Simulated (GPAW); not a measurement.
**Cost against accuracy in the optics of TePb**

Aim: to see which settings the spectrum of TePb depends on, and what each costs.

Program: GPAW 26.7.0. Level of theory: DFT, LDA, plane-wave PAW (GPAW data sets), scalar-relativistic, RPA, optical limit. Results are calculated unless marked as measured.

### 1. The structure

The structure is cubic, space group Fm-3m (No. 225). Conventional cell: a = 6.462 Å, b = 6.462 Å, c = 6.462 Å, α = 90.00°, β = 90.00°, γ = 90.00°. Nearest to Pb lie 6 Te at 3.23 Å. Nearest to Te lie 6 Pb at 3.23 Å. Farther neighbours and most contacts between anions are not listed.

### 2. Ground state

The self-consistent density comes first; it also tells whether there is a gap, which decides the occupations and the need for a Drude term.

This step: DFT, LDA, plane-wave PAW (GPAW data sets), scalar-relativistic, ground state (GPAW 26.7.0).

gs.py

```python
from ase import Atoms
from ase.dft.bandgap import bandgap
from gpaw import GPAW, PW, FermiDirac

atoms = Atoms(['Pb', 'Te'],
              cell=[[0.00000000, 3.23100000, 3.23100000],
                    [3.23100000, 0.00000000, 3.23100000],
                    [3.23100000, 3.23100000, 0.00000000]],
              scaled_positions=[[0.00000000, 0.00000000, 0.00000000],
                                [0.50000000, 0.50000000, 0.50000000]],
              pbc=[True, True, True])
atoms.calc = GPAW(mode=PW(400), xc='LDA', kpts={'size': (6, 6, 6), 'gamma': True},
                  occupations=FermiDirac(0.05), maxiter=150, txt='gs.txt')
print('energy (eV)', atoms.get_potential_energy())
print('Fermi level (eV)', atoms.calc.get_fermi_level())
print('valence electrons', atoms.calc.get_number_of_electrons())
print('gap (eV)', bandgap(atoms.calc, output=None)[0])
print('direct gap (eV)', bandgap(atoms.calc, direct=True, output=None)[0])
atoms.calc.write('gs.gpw')
```

Launch:

```
OMP_NUM_THREADS=1 python gs.py
```

Numbers of over 12 decimals in the logs are rounded to 6 here.

The program printed:

```text
__  _  _
 | _ |_)|_||  |
 |__||  | ||/\| - 26.7.0

Versions:
  Python: 3.12.14
  ASE:    3.29.0
  Numpy:  2.5.5
  Scipy:  1.18.1
  Libxc:  7.0.0

Input parameters:
  mode=PW(ecut=400.0),
  kpts=MonkhorstPack(size=(6, 6, 6), gamma=True),
  maxiter=150,
  occupations=Occupations(name='fermi-dirac', width=0.05, fixmagmom=False),
  xc=XC(name='LDA')

Diagonalizing LCAO Hamiltonian
Converting LCAO to pw mode

[...]
|          2 |       -11.265 |     2.000 |
|          3 |       -11.265 |     2.000 |
[...]
|         11 |         9.300 |     0.000 |
|         12 |         9.300 |     0.000 |

Gap: 0.617 eV
Transition (v -> c):
  (s=0, k=15, n=9, [0.50, 0.50, 0.50]) -> (s=0, k=15, n=10, [0.50, 0.50, 0.50])
No difference between direct/indirect transitions

--- standard output ---
energy (eV) -8.993924
Fermi level (eV) 5.644674
valence electrons 20.0
gap (eV) 0.616531
direct gap (eV) 0.616531
[key lines of the parts left out:]
Converged in 8 steps
Free energy:      -8.993954
dipole moment: (-27.419551, -27.419551, -27.419551)  # |e|*Ang
```

The job ended after 5.2 s (1 thread of Arm Neoverse V2, shared host; peak memory 0.14 GiB).

Read-outs, printed or worked out from the files:

| Property | Result |
| --- | --- |
| energy | -8.994 eV |
| Fermi energy | 5.645 eV |
| gap on the k-mesh | 0.6165 eV |
| direct gap on the mesh | 0.6165 eV |
| electrons | 20 |

There is a gap, 0.62 eV on this mesh (points off the mesh can give less), so no carriers' term is needed.

### 3. Dielectric function, RPA

Local fields let the induced charge screen the field inside the cell, which as a rule lowers ε, most along directions where the density is uneven.

This step: DFT, LDA, plane-wave PAW (GPAW data sets), scalar-relativistic, RPA, optical limit (GPAW 26.7.0).

df.py

```python
from gpaw.response.df import DielectricFunction

df = DielectricFunction('full.gpw', frequencies={'type': 'nonlinear', 'domega0': 0.03, 'omega2': 8},
                        ecut=50,
                        eta=0.05,
                        nbands=43,
                        txt='df.txt')
for direction in ['x']:
    df.get_dielectric_function(xc='RPA', direction=direction, filename=f'df_{direction}.csv')
```

Launch:

```
OMP_NUM_THREADS=1 python df.py
```

The program printed:

```text
Using integrator: PointIntegrator
NonLinearFrequencyDescriptor(from 0.000 to 49.084 eV, 463 points)
Nonperiodic BCs:  [False False False]
Using integrator: PointIntegrator
NonLinearFrequencyDescriptor(from 0.000 to 49.084 eV, 463 points)
Nonperiodic BCs:  [False False False]

Calculating chi0 body with:
    Ground state adapter containing:
    Number of spins: 1
    Number of kpoints: 4096
    Number of irreducible kpoints: 145
    Number of completely occupied states: 10
    Number of partially occupied states: 10

    Linear response parametrization:
    q_c: [0.0, 0.0, 0.0]
[...]
Calculating chi0 optical extensions with:
    Ground state adapter containing:
    Number of spins: 1
    Number of kpoints: 4096
    Number of irreducible kpoints: 145
    Number of completely occupied states: 10
    Number of partially occupied states: 10

    Linear response parametrization:
    Number of frequency points: 463
    Planewave cutoff: 50.0
    Number of bands: 43
    Number of planewaves: 59
    Broadening (eta): 0.05
Integrating chi0 head and wings.

Symmetries of q_c:
    Direct symmetries (Uq -> q): 48
    Indirect symmetries (TUq -> q): 0
In total 48 allowed symmetries.

145 groups of equivalent kpoints. 96.4599609375% reduction.

Integral kind: spectral function wings
```

It took 29 s on 1 thread; peak memory 0.31 GiB.

This step gave:

- electronic dielectric constant ε∞, mean over x, y and z (by symmetry where fewer were run): 30.16
- centre of weight of the strongest loss peak in the window: 14.26 eV

Sum at mesh points, not converged in k; values under the direct gap are tails of Lorentzian lines. The Im ε, E ∥ x by photon energy; read off at these points:

```tsv
photon energy (eV)	Im ε, E ∥ x
0.00	0
0.50	0.643
1.00	6.31
1.50	41.0
1.70	90.0
2.00	58.3
2.50	30.2
3.00	11.2
3.50	6.73
4.00	2.61
4.50	2.19
5.00	1.51
5.50	2.22
6.00	2.97
6.50	3.38
7.00	3.65
7.50	2.92
8.00	1.79
8.50	1.56
9.00	1.35
9.50	1.10
10.00	1.22
10.50	1.12
11.00	1.09
11.50	0.769
12.00	0.601
12.50	0.686
13.00	0.563
13.50	0.500
14.00	0.496
14.50	0.315
15.00	0.281
15.50	0.278
16.00	0.346
16.50	0.326
17.00	0.317
17.50	0.355
18.00	0.538
18.50	0.500
19.00	0.436
19.50	0.387
20.00	0.406
20.50	0.423
21.00	0.368
21.50	0.318
22.00	0.333
22.50	0.277
23.00	0.239
23.50	0.217
24.00	0.216
24.50	0.241
```

The Im ε, E ∥ x has its highest peak at 1.70 eV. 

### 4. Scissors of 0.5 eV

The gap is opened by hand; the transitions move up and the static response falls.

Changes to df.py since step 3:

```diff
@@ -6,2 +6,3 @@
                         nbands=43,
+                        eshift=0.5,
                         txt='df.txt')
```

Launch:

```
OMP_NUM_THREADS=1 python df.py
```

The program printed:

```text
Using integrator: PointIntegrator
NonLinearFrequencyDescriptor(from 0.000 to 49.084 eV, 463 points)
Nonperiodic BCs:  [False False False]
Using integrator: PointIntegrator
NonLinearFrequencyDescriptor(from 0.000 to 49.084 eV, 463 points)
Nonperiodic BCs:  [False False False]

Calculating chi0 body with:
    Ground state adapter containing:
    Number of spins: 1
    Number of kpoints: 4096
    Number of irreducible kpoints: 145
    Number of completely occupied states: 10
    Number of partially occupied states: 10

    Linear response parametrization:
    q_c: [0.0, 0.0, 0.0]
[...]
Calculating chi0 optical extensions with:
    Ground state adapter containing:
    Number of spins: 1
    Number of kpoints: 4096
    Number of irreducible kpoints: 145
    Number of completely occupied states: 10
    Number of partially occupied states: 10

    Linear response parametrization:
    Number of frequency points: 463
    Planewave cutoff: 50.0
    Number of bands: 43
    Number of planewaves: 59
    Broadening (eta): 0.05
Integrating chi0 head and wings.

Symmetries of q_c:
    Direct symmetries (Uq -> q): 48
    Indirect symmetries (TUq -> q): 0
In total 48 allowed symmetries.

145 groups of equivalent kpoints. 96.4599609375% reduction.

Integral kind: spectral function wings
```

Wall time 29 s (1 thread); peak memory 0.31 GiB.

This step gave:

```
electronic dielectric constant ε∞, mean over x, y and z (by symmetry where fewer were run) : 24.28
centre of weight of the strongest loss peak in the window                                  : 15.16 eV
```

The runs together. Table of Im ε by photon energy; read off at these points:

```tsv
photon energy (eV)	base run	scissors of 0.5 eV
0.00	0	0
0.50	0.643	0.228
1.00	6.31	0.766
1.50	41.0	6.33
1.70	90.0	9.26
2.00	58.3	41.1
2.21	39.7	91.1
2.50	30.2	58.9
3.00	11.2	30.0
3.50	6.73	11.3
4.00	2.61	6.82
4.50	2.19	2.64
5.00	1.51	2.20
5.50	2.22	1.54
6.00	2.97	2.23
6.50	3.38	3.05
7.00	3.65	3.41
7.50	2.92	3.66
8.00	1.79	2.95
8.50	1.56	1.79
9.00	1.35	1.57
9.50	1.10	1.36
10.00	1.22	1.11
10.50	1.12	1.23
11.00	1.09	1.13
11.50	0.769	1.10
12.00	0.601	0.790
12.50	0.686	0.600
13.00	0.563	0.694
13.50	0.500	0.568
14.00	0.496	0.498
14.50	0.315	0.517
15.00	0.281	0.321
15.50	0.278	0.287
16.00	0.346	0.283
16.50	0.326	0.353
17.00	0.317	0.331
17.50	0.355	0.320
18.00	0.538	0.369
18.50	0.500	0.555
19.00	0.436	0.500
19.50	0.387	0.437
20.00	0.406	0.389
20.50	0.423	0.410
21.00	0.368	0.425
21.50	0.318	0.373
22.00	0.333	0.325
22.50	0.277	0.333
23.00	0.239	0.278
23.50	0.217	0.237
24.00	0.216	0.216
24.50	0.241	0.217
```

ε∞ goes from 30.2 to 24.3 and the centre of weight of the strongest loss peak goes from 14.3 to 15.2 eV, at about the same cost.

### 5. Fewer bands

Transitions reach only as high as the empty bands summed, and the bands left out also lower the static response.

Changes to df.py since step 4:

```diff
@@ -5,4 +5,3 @@
                         eta=0.05,
-                        nbands=43,
-                        eshift=0.5,
+                        nbands=21,
                         txt='df.txt')
```

Launch:

```
OMP_NUM_THREADS=1 python df.py
```

The program printed:

```text
Using integrator: PointIntegrator
NonLinearFrequencyDescriptor(from 0.000 to 35.512 eV, 418 points)
Nonperiodic BCs:  [False False False]
Using integrator: PointIntegrator
NonLinearFrequencyDescriptor(from 0.000 to 35.512 eV, 418 points)
Nonperiodic BCs:  [False False False]

Calculating chi0 body with:
    Ground state adapter containing:
    Number of spins: 1
    Number of kpoints: 4096
    Number of irreducible kpoints: 145
    Number of completely occupied states: 10
    Number of partially occupied states: 10

    Linear response parametrization:
    q_c: [0.0, 0.0, 0.0]
[...]
Calculating chi0 optical extensions with:
    Ground state adapter containing:
    Number of spins: 1
    Number of kpoints: 4096
    Number of irreducible kpoints: 145
    Number of completely occupied states: 10
    Number of partially occupied states: 10

    Linear response parametrization:
    Number of frequency points: 418
    Planewave cutoff: 50.0
    Number of bands: 21
    Number of planewaves: 59
    Broadening (eta): 0.05
Integrating chi0 head and wings.

Symmetries of q_c:
    Direct symmetries (Uq -> q): 48
    Indirect symmetries (TUq -> q): 0
In total 48 allowed symmetries.

145 groups of equivalent kpoints. 96.4599609375% reduction.

Integral kind: spectral function wings
```

Elapsed: 14 s, on 1 thread; peak memory 0.3 GiB.

Numbers from this step:

```
electronic dielectric constant ε∞, mean over x, y and z (by symmetry where fewer were run) : 30.04
```

The runs together. Table of Im ε by photon energy; read off at these points:

```tsv
photon energy (eV)	base run	fewer bands
0.0	0	0
1.0	6.31	6.28
1.7	90.0	89.2
2.0	58.3	58.2
3.0	11.2	11.3
4.0	2.61	2.62
5.0	1.51	1.51
6.0	2.97	2.90
7.0	3.65	3.62
8.0	1.79	1.85
9.0	1.35	1.39
10.0	1.22	1.28
11.0	1.09	1.17
12.0	0.601	-
13.0	0.563	-
14.0	0.496	-
15.0	0.281	-
16.0	0.346	-
17.0	0.317	-
18.0	0.538	-
19.0	0.436	-
20.0	0.406	-
21.0	0.368	-
22.0	0.333	-
23.0	0.239	-
24.0	0.216	-
```

ε∞ goes from 30.2 to 30.0, in 50 % of the base run's time.

### 6. A changed input

In this try the input is made faulty on purpose, to show what that does.

Changes to df.py since step 5:

```diff
@@ -5,3 +5,3 @@
                         eta=0.05,
-                        nbands=21,
+                        nbands=11,
                         txt='df.txt')
```

Launch:

```
OMP_NUM_THREADS=1 python df.py
```

The program printed:

```text
Using integrator: PointIntegrator
NonLinearFrequencyDescriptor(from 0.000 to 20.694 eV, 334 points)
Nonperiodic BCs:  [False False False]
Using integrator: PointIntegrator
NonLinearFrequencyDescriptor(from 0.000 to 20.694 eV, 334 points)
Nonperiodic BCs:  [False False False]

Calculating chi0 body with:
    Ground state adapter containing:
    Number of spins: 1
    Number of kpoints: 4096
    Number of irreducible kpoints: 145
    Number of completely occupied states: 10
    Number of partially occupied states: 10

    Linear response parametrization:
    q_c: [0.0, 0.0, 0.0]
    Number of frequency points: 334
    Planewave cutoff: 50.0
    Number of bands: 11
    Number of planewaves: 59
    Broadening (eta): 0.05

Integrating chi0 body.

Symmetries of q_c:
    Direct symmetries (Uq -> q): 48
    Indirect symmetries (TUq -> q): 0
In total 48 allowed symmetries.

145 groups of equivalent kpoints. 96.4599609375% reduction.

Integral kind: spectral function

Calculating chi0 optical extensions with:
    Ground state adapter containing:
    Number of spins: 1
    Number of kpoints: 4096
    Number of irreducible kpoints: 145
    Number of completely occupied states: 10
    Number of partially occupied states: 10

    Linear response parametrization:
    Number of frequency points: 334
    Planewave cutoff: 50.0
    Number of bands: 11
    Number of planewaves: 59
    Broadening (eta): 0.05
Integrating chi0 head and wings.

Symmetries of q_c:
    Direct symmetries (Uq -> q): 48
    Indirect symmetries (TUq -> q): 0
In total 48 allowed symmetries.

145 groups of equivalent kpoints. 96.4599609375% reduction.

Integral kind: spectral function wings
```

Wall time 7 s (1 thread); peak memory 0.28 GiB.

The run finished. A setting was moved off its sound value on purpose, so it serves as a test and not as the result.

The fault put into the input: too few bands in the response.

The base run's input doesn't have this fault.

ε∞ goes from 30.2 to 23.4 and the centre of weight of the strongest loss peak goes from 14.3 to 11.1 eV, in 25 % of the base run's time.

The runs together. Im ε against photon energy; read off at these points:

```tsv
photon energy (eV)	sound run	this run
0.0	0	0
1.0	6.31	5.66
1.7	90.0	75.1
1.8	86.2	75.1
2.0	58.3	56.0
3.0	11.2	6.21
4.0	2.61	1.19
5.0	1.51	0.621
6.0	2.97	1.60
7.0	3.65	0.0817
8.0	1.79	0.0405
9.0	1.35	0.215
10.0	1.22	0.391
11.0	1.09	0.198
12.0	0.601	0.0492
13.0	0.563	0.0767
14.0	0.496	0.0439
15.0	0.281	0.00671
16.0	0.346	0.00476
17.0	0.317	0.00730
18.0	0.538	0.237
19.0	0.436	0.198
20.0	0.406	0.0893
21.0	0.368	-
22.0	0.333	-
23.0	0.239	-
24.0	0.216	-
```

(Part 1 of 2 ends here.)

[Machine, clock and banner lines and Python warnings are left out of the logs.]

[Logs are printed without paths, hosts, clocks, repeated set-up lines and the standing remarks that a program may print on its own settings, such as how far it seeks lower states.]

[Hosts, paths, dates, database ids (printed as entryN), source tags and the programs' standing remarks are cut or masked in the printed files.]
